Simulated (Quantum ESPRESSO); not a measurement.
# BaO (Fm-3m): a worked LO-TO splitting

Aim: work out the LO frequency and the static dielectric constant of BaO (Fm-3m) from one linear-response run, then check them.

Main program and level: Quantum ESPRESSO 7.5; DFT LDA, scalar-relativistic, plane waves, PseudoDojo norm-conserving pseudopotentials.

The database entry behind the starting cell differs from later determinations by our own check (about 0.7 % short), so it need not match the best structure at ambient conditions.

## 1. Set-up

Symmetry: Fm-3m, No. 225, cubic system. The conventional cell has a = 5.452 Å, b = 5.452 Å, c = 5.452 Å, α = 90.00°, β = 90.00°, γ = 90.00°. Nearest to Ba lie 6 O at 2.73 Å. Nearest to O lie 6 Ba at 2.73 Å. Farther neighbours and most contacts between anions are not listed.

As a file:

```
Ba O
1.0
    -2.72596    0.00000    2.72596
     0.00000    2.72596    2.72596
    -2.72596    2.72596    0.00000
Ba O
1 1
Direct
  0.00000 0.00000 0.00000
  0.50000 0.50000 0.50000
```

This is the cell after its relaxation at this level of theory, not the database cell from which that began.

## 2. What the response run gave

A linear-response run on the relaxed cell, with the response to an electric field; only its zone-centre results are used. Cutoff 84 Ry, k mesh 12×12×12.

The program printed:

```text
[banners, grids, parts of the stress and lines that vanish by symmetry left out]
Program PHONON v.7.5
     Reading xml data from directory:

[...]
Exchange-correlation= PW
                           (   1   4   0   0   0   0   0)
[...]
kinetic-energy cut-off    =      84.0000  Ry
     charge density cut-off    =     336.0000  Ry
     convergence threshold     =      1.0E-18
[...]
Exchange-correlation= PW
                           (   1   4   0   0   0   0   0)
[...]
q = (   0.0000000   0.0000000   0.0000000 )
     49 Sym.Ops. (with q -> -q+G )
     G cutoff =  903.3908  (  28475 G-vectors)     FFT grid: ( 45, 45, 45)
     number of k points=    72
[...]
Mode symmetry, O_h (m-3m)  point group:
[...]
Dielectric constant
[...]
End of electric fields calculation
          Dielectric constant in cartesian axis
          (       4.328509947      -0.000000000      -0.000000000 )
          (      -0.000000000       4.328509947       0.000000000 )
          (      -0.000000000       0.000000000       4.328509947 )
          Effective charges (d Force / dE) in cartesian axis without acoustic sum rule applied (asr)
           atom    1  Ba    Mean Z*:        2.79628
      Ex  (        2.79628       -0.00000        0.00000 )
      Ey  (       -0.00000        2.79628       -0.00000 )
      Ez  (        0.00000       -0.00000        2.79628 )
           atom    2  O     Mean Z*:       -2.79645
      Ex  (       -2.79645        0.00000        0.00000 )
      Ey  (        0.00000       -2.79645       -0.00000 )
      Ez  (        0.00000       -0.00000       -2.79645 )
          Effective charges Sum: Mean:       -0.00016
[...]
Effective charges (d Force / dE) in cartesian axis with asr applied:
           atom    1  Ba    Mean Z*:        2.79637
[...]
atom    2  O     Mean Z*:       -2.79637
[...]
Representation #   1 modes #   1   2   3
[...]
End of self-consistent calculation
     Convergence has been achieved
     Representation #   2 modes #   4   5   6
[...]
End of self-consistent calculation
     Convergence has been achieved
[...]
Dielectric constant in cartesian axis
          (       4.328509947      -0.000000000      -0.000000000 )
          (      -0.000000000       4.328509947       0.000000000 )
          (      -0.000000000       0.000000000       4.328509947 )
          Effective charges (d Force / dE) in cartesian axis without acoustic sum rule applied (asr)
           atom    1  Ba    Mean Z*:        2.79628
      Ex  (        2.79628       -0.00000        0.00000 )
      Ey  (       -0.00000        2.79628       -0.00000 )
      Ez  (        0.00000       -0.00000        2.79628 )
           atom    2  O     Mean Z*:       -2.79645
      Ex  (       -2.79645        0.00000        0.00000 )
      Ey  (        0.00000       -2.79645       -0.00000 )
      Ez  (        0.00000       -0.00000       -2.79645 )
          Effective charges Sum: Mean:       -0.00016
[...]
Effective charges (d Force / dE) in cartesian axis with asr applied:
           atom    1  Ba    Mean Z*:        2.79637
[...]
atom    2  O     Mean Z*:       -2.79637
[...]
q = (    0.000000000   0.000000000   0.000000000 )
[...]
freq (    1) =       0.024870 [THz] =       0.829559 [cm-1]
     freq (    2) =       0.024870 [THz] =       0.829559 [cm-1]
     freq (    3) =       0.024870 [THz] =       0.829559 [cm-1]
     freq (    4) =       2.935693 [THz] =      97.924182 [cm-1]
     freq (    5) =       2.935693 [THz] =      97.924182 [cm-1]
     freq (    6) =       2.935693 [THz] =      97.924182 [cm-1]
[...]
Mode symmetry, O_h (m-3m)  point group:
     freq (   1-   3) =          0.8  [cm-1]   --> T_1u G_15  G_4- I
     freq (   4-   6) =         97.9  [cm-1]   --> T_1u G_15  G_4- I

   JOB DONE.
```

| quantity | value |
| --- | --- |
| cell volume Ω (Å³) | 40.512 |
| mass of Ba (u) | 137.327 |
| mass of O (u) | 15.999 |
| Born charge of Ba, raw (e) | 2.796 |
| Born charge of O, raw (e) | -2.796 |
| ε∞ | 4.329 |
| ω(TO) after the sum rule (cm⁻¹) | 97.9 |

## 3. The calculation

The charges must sum to zero over the cell; taking off their mean, 0.000 e, leaves Z* = 2.796 e on Ba. In the polar mode Ba moves against O, so the reduced mass is μ = 137.33 × 16.00 / 153.33 = 14.330 u.

A longitudinal wave builds up a field that adds to the restoring force: ω(LO)² = ω(TO)² + 4π Z*² / (μ Ω ε∞), in Hartree atomic units. With μ = 26121 electron masses and Ω = 273.39 bohr³ the second term is 3.1789e-06 Ha², or 153125 cm⁻² (1 Ha = 219474.6 cm⁻¹).

So ω(LO) = √(9582 + 153125) = 403.4 cm⁻¹, and by the Lyddane-Sachs-Teller relation ε₀ = ε∞ (ω(LO)/ω(TO))² = 73.50.

## 4. Check against the program

The analysis program adds the same non-analytic term to the full matrix, here for q along (1 0 0).

The program printed:

```text
[banner, memory and clock lines left out]
Program DYNMAT v.7.5

     Reading Dynamical Matrix from file g.dyn
     ...Force constants read
     ...epsilon and Z* read

     Polarizability (A^3 units)
     multiply by 0.474045 for Clausius-Mossotti correction
        10.730688   -0.000000   -0.000000
        -0.000000   10.730688    0.000000
        -0.000000    0.000000   10.730688

     IR activities are in (D/A)^2/amu units

# mode   [cm-1]    [THz]      IR
    1      0.00    0.0000    0.0000
    2      0.00    0.0000    0.0000
    3      0.00    0.0000    0.0000
    4     97.89    2.9348   12.5899
    5     97.89    2.9348   12.5899
    6    403.37   12.0928   12.5899
```

ε₀ comes from the program's run without a direction of q.

```csv
quantity,by hand,program
ω(LO) (cm⁻¹),403.4,403.4
ε₀,73.50,73.49
```

## 5. What came out

* TO mode: 97.89 cm⁻¹
* LO mode: 403.4 cm⁻¹
* static dielectric constant: 73.49

**Reading.** The LO mode of BaO (Fm-3m) lies at 403 cm⁻¹, 305 cm⁻¹ above the TO mode; the formula meets the program within 0.1 cm⁻¹, as it must for a cubic crystal with one polar mode. ω(LO)² − ω(TO)² goes with Z*²/ε∞: an error of 5 % in ε∞ would move the LO mode by 9.1 cm⁻¹, and semilocal functionals tend to overestimate ε∞. These are harmonic values at zero temperature, at the volume of this functional, for the structure held cubic; stability elsewhere in the zone is no part of this calculation.

Wall times in the study that this comes from, which may hold more runs than are used here (LDA, BaO, 2 atoms, k-mesh 12×12×12, cutoff 84 Ry), on shared hosts:

| program | run | hardware | runs | wall time |
| --- | --- | --- | --- | --- |
| Quantum ESPRESSO's pw.x | SCF | 8 MPI ranks of Intel Xeon at 2.70GHz | 1 | 16 s |
| Quantum ESPRESSO's ph.x | phonons by linear response | 8 MPI ranks of Intel Xeon at 2.70GHz | 1 | 4.6 min |
| Quantum ESPRESSO's dynmat.x | zone-centre modes, IR and Raman | 1 thread of Intel Xeon at 2.70GHz | 2 | 0.67 to 0.7 s each |

Each time is that of one step. Some steps read the files of earlier runs, which need not all be listed here.

[Host names and launcher messages were left out of these logs when they were recorded.]

[Logs are printed without paths, hosts, clocks, repeated set-up lines and the standing remarks that a program may print on its own settings, such as how far it seeks lower states.]

[Hosts, paths, dates, database ids (printed as entryN), source tags and the programs' standing remarks are cut or masked in the printed files.]
